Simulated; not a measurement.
Computed results, one entry a study.

```xyz
16
Lattice="-3.910 3.910 7.695 3.910 -3.910 7.695 3.910 3.910 -7.695" Properties=species:S:1:pos:R:3 pbc="T T T" subject="Ca5Zn3 (I4/mcm) as a reference phase" method="plane-wave PAW DFT, r2SCAN; relaxation of a reference phase for chemical potentials; PAW set soft_1" program="unnamed code" settings="cutoff 500 eV, 7×7×7 k-mesh, smearing width 0.05 eV, PAW set soft 1" cost="1 run, 5.3 min in all on 4 threads of Intel Xeon Platinum 8375C at 2.90GHz (Ice Lake), shared host (the runs of this entry)" formation_energy_from_ca_fcc_and_zn_hcp="-0.193 eV/atom" volume_per_atom_start_and_end="29.49 and 29.41 Å³" cell_vectors_at_the_end_lengths="9.476, 9.476, 9.476 Å"
Ca    0.000    0.000    0.000
Ca    0.000    0.000    7.695
Ca    1.346    5.256    2.260
Ca    2.564    1.346    2.260
Ca    1.346    2.564    9.955
Ca    1.346    2.564    5.435
Ca    2.564    1.346   -2.260
Ca    1.346    5.256   -2.260
Ca    2.564   -1.346    5.435
Ca    2.564   -1.346    9.955
Zn    0.000    0.000    3.847
Zn    0.000    0.000   11.542
Zn   -0.891    3.019    7.695
Zn    0.891    3.019    0.000
Zn    3.019    0.891    7.695
Zn    4.801    0.891    0.000
```

[Logs are printed without paths, hosts, clocks, repeated set-up lines and the standing remarks that a program may print on its own settings, such as how far it seeks lower states.]

[Hosts, paths, dates, database ids (printed as entryN), source tags and the programs' standing remarks are cut or masked in the printed files.]
